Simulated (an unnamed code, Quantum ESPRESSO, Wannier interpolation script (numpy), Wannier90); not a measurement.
# Do two codes agree on the Hall response of LiPd?, part 2 of 2

The same cell of LiPd goes through two programs. Which numbers are robust?

unnamed code, and Quantum ESPRESSO with Wannier90; PBE, plane waves, spinors with spin–orbit coupling; Wannier interpolation.

So far. Step 4 (Sums over the zone): On the meshes from coarse to fine the spin Hall component z:xy at 300 K reads 128, 127 and 127 (hbar/e) S/cm. The last step changes it by under 1 %, so at the Fermi energy the sum has settled for this model. Step 5 (SCF on spinors, Quantum ESPRESSO): The run, held to time reversal, converged; its Fermi energy lies at 11.89 eV on this program's zero.

In doubt: a PseudoDojo file used here is known to give poor structures and forces (step 9), which bears on pressures, cells, forces and phonons.

### 9. Interpolation on dense meshes

Level of this step: Wannier interpolation of PBE plane-wave DFT on spinors with spin-orbit coupling, PseudoDojo norm-conserving fully relativistic potentials; rigid bands, intrinsic parts (Wannier interpolation script (numpy)).

The same sums are made on Wannier90's model.

A script takes Wannier90's subspace and gauge as they are, with no iterations of its own, and reads the exact spin matrices. Pairs of states closer than 0.02 eV are damped in the spin and orbital sums (the key broadening serves the optics alone). Meshes are rounded to multiples of the Wannier mesh, and the results are averaged over the point group, which imposes its zeros and equalities. 

berry.in

```
seed = w
model = wannier90
reduce_mesh = true
fermi_energy = 11.88779
temperature = 300
threads = 2
electrons = 11
meshes = 35 35 35  70 70 70  105 105 105
outer_window = 6.39 51.95
frozen_window = 6.39 14.89
broadening = 0.05
```

Launch:

```console
> python berry.py berry.in
```

What it wrote:

```text
Wannier interpolation of Berry-phase quantities

 bands 54, functions 26, k-points 125 (5 5 5), neighbours 6
 states in the outer window: 48 to 52; frozen: 10 to 14
 subspace: Omega_I = 19.3952 A^2 [...]; least singular value of the projections 2.41e-01; [...]; share on the trial orbitals 0.9908
 total spread 33.0545 A^2
   n      centre (A)                     spread (A^2)
   1    0.0000    0.0000    0.0000     1.6291
   2    0.0000    0.0000    0.0000     1.6291
   3    0.0000    0.0000    0.0000     1.1615
   4    0.0000    0.0000    0.0000     1.1615
   5    0.0000    0.0000    0.0000     1.1615
   6    0.0000    0.0000    0.0000     1.1615
[...]
sums are averaged over 96 operations of the point group (48 with time reversal)
 Fermi level of the model for 11 electrons at 300 K: 11.8571 eV (-31 meV from the typed one)
 model ready after 6 s

 anomalous Hall conductivity at the Fermi level (S/cm)
   mesh            T = 0: yz          zx          xy    |  T: yz          zx          xy       seconds   points summed
   35   35   35          0.0         0.0         0.0  |         0.0         0.0         0.0      25.0     42875
   70   70   70          0.0         0.0         0.0  |         0.0         0.0         0.0       8.9     15000
  105  105  105          0.0         0.0         0.0  |         0.0         0.0         0.0      20.8     35750
 mesh 35 35 35: spin Hall z:xy x:yz y:zx     122.8     122.8     122.8; orbital   -1299.3   -1299.3   -1299.3; Nernst   0.000   0.000   0.000
 mesh 70 70 70: spin Hall z:xy x:yz y:zx     122.1     122.1     122.1; orbital   -1299.8   -1299.8   -1299.8; Nernst   0.000   0.000   0.000
 mesh 105 105 105: spin Hall z:xy x:yz y:zx     121.9     121.9     121.9; orbital   -1299.7   -1299.7   -1299.7; Nernst   0.000   0.000   0.000
 largest part removed by the averaging on the shifted mesh 35 35 35 (noise of model and mesh): ahc 0, shc 0, ohc 4

 at the Fermi level, T = 300 K: states below 11.000, density of states 0.795 /eV a cell
[...]
plasma energies xx yy zz (eV):    6.910    6.910    6.910
[...]
spin Hall conductivity ((hbar/e) S/cm); rows current, columns field
   x         0.0        0.0        0.0
             0.0        0.0      121.9
             0.0     -121.9        0.0
   y         0.0        0.0     -121.9
             0.0        0.0        0.0
           121.9        0.0        0.0
   z         0.0      121.9        0.0
          -121.9        0.0        0.0
             0.0        0.0        0.0
 orbital (atom-centred) Hall conductivity ((hbar/e) S/cm); rows current, columns field
   x         0.0        0.0        0.0
             0.0        0.0    -1299.7
             0.0     1299.7        0.0
   y         0.0        0.0     1299.7
             0.0        0.0        0.0
         -1299.7        0.0        0.0
   z         0.0    -1299.7        0.0
          1299.7        0.0        0.0
             0.0        0.0        0.0
[...]
done after 61 s
```

Elapsed: 61 s, on 2 threads of Arm Neoverse V2, shared host; peak memory 0.4 GiB.

Counting electrons on the dense mesh moves the Fermi energy by -31 meV from the typed one; the mesh and smearing of the self-consistent run and the miss of the model all enter. All sums of the script use the moved value.

The model follows the run's bands within 1.5 eV of the Fermi energy to 12 meV r.m.s. and 71 meV at worst, inside the 50 and 400 meV that were set as limits.

On the meshes from coarse to fine the spin Hall component z:xy at 300 K reads 123, 122 and 122 (hbar/e) S/cm. The last step changes it by under 1 %, so at the Fermi energy the sum has settled for this model.

### 10. The two chains compared

Potentials: norm-conserving in the unnamed code, norm-conserving in Quantum ESPRESSO (the same PseudoDojo files). Cutoffs 890 and 952.4 eV, self-consistent meshes 7×7×7 and 5×5×5, smearing 0.05 and 0.05 eV.

| quantity | unnamed code | Quantum ESPRESSO |
| --- | --- | --- |
| spin Hall conductivity ((hbar/e) S/cm) | 127 | 122 |
| miss along the path near the Fermi energy, r.m.s. (eV) | 0.02828 | 0.0119 |

The runs together, line z:xy. The spin Hall conductivity, z:xy by shift of the Fermi energy, zero at the neutral filling; values in (hbar/e) S/cm:

| shift of the Fermi energy (eV) | unnamed code | Quantum ESPRESSO |
| --- | --- | --- |
| -1.50 | 767 | 749 |
| -1.40 | 1080 | 1074 |
| -1.35 | 1072 | 1079 |
| -1.25 | 813 | 832 |
| -1.20 | 613 | 635 |
| -1.10 | 390 | 397 |
| -1.00 | 343 | 348 |
| -0.95 | 340 | 345 |
| -0.85 | 338 | 344 |
| -0.75 | 277 | 284 |
| -0.70 | 233 | 238 |
| -0.60 | 159 | 159 |
| -0.55 | 144 | 143 |
| -0.45 | 127 | 125 |
| -0.35 | 117 | 115 |
| -0.30 | 114 | 112 |
| -0.20 | 112 | 109 |
| -0.10 | 117 | 112 |
| -0.05 | 122 | 117 |
| 0.00 | 127 | 122 |
| 0.05 | 128 | 125 |
| 0.10 | 125 | 123 |
| 0.20 | 119 | 118 |
| 0.30 | 114 | 112 |
| 0.35 | 111 | 109 |
| 0.45 | 106 | 105 |
| 0.55 | 102 | 100 |
| 0.60 | 100 | 98 |
| 0.70 | 96.7 | 93.9 |
| 0.75 | 94.9 | 91.8 |
| 0.85 | 91.4 | 87.3 |
| 0.95 | 87.7 | 82 |
| 1.00 | 85.5 | 78.6 |
| 1.10 | 79.7 | 69 |
| 1.20 | 69 | 48.4 |
| 1.25 | 59 | 26.7 |
| 1.35 | 18.7 | -31.4 |
| 1.40 | -1 | -51.4 |
| 1.50 | 0.6 | -58.7 |

### 11. A check by hand

The volume an atom is 13.19 Å³, and its cube root, d = 2.36 Å, serves as a length scale. One conductance quantum over that length gives (e²/h)/d = 3.874×10⁻⁵ S / 2.36×10⁻⁸ cm = 1642 S/cm. The computed 122 (ħ/e) × S/cm is 0.07 of that. For a sample with a resistivity of 50 μΩ cm (σ = 2×10⁴ S/cm, a value assumed for the example) the spin Hall angle, θ = (2e/ħ) σ_s/σ, would be 2 × 122/20000 = 1.2 %; authors who leave out the factor 2 quote half of that.

### 12. Summary of results

- spin Hall conductivity, the unnamed code: 127 (hbar/e) S/cm
- spin Hall conductivity, Quantum ESPRESSO: 122 (hbar/e) S/cm

The spin Hall conductivities, 127 and 122, differ by 3.9 % of the larger. Over the scan the two curves (z:xy) lie furthest apart at a shift of 1.50 eV (0.6 against -58.7), which is 5.5 % of the larger curve's peak. Both models are summed by one script on like meshes, so this tests the states and the Wannier functions, not the sum. The spin operators differ too: projected for the unnamed code, exact for Quantum ESPRESSO. postw90, at 0 K, on coarse meshes and at the typed Fermi energy (+31 meV from the one used above), gives a spin Hall component z:xy of 103 on 20×20×20; sums at 0 K on such meshes scatter, so these are rough checks. The orbital Hall values in the logs, -1216 and -1300, use the same shells but different trial orbitals. Only the intrinsic part is computed; wherever there are carriers, scattering adds side-jump and skew parts of either sign.

[Logs and program files are shortened in this print: banners, set-up blocks, solver, clock and traceback lines can be left out without a mark of their own.]

[Logs are printed without paths, hosts, clocks, repeated set-up lines and the standing remarks that a program may print on its own settings, such as how far it seeks lower states.]

[Hosts, paths, dates, database ids (printed as entryN), source tags and the programs' standing remarks are cut or masked in the printed files.]

[Where a cell is said to come from a database of computed structures, the database is the Materials Project.]

[Lattice constants of own cells that a recipe calls measured were typed without a cited source.]

[This study's Quantum ESPRESSO runs used version 7.5.]
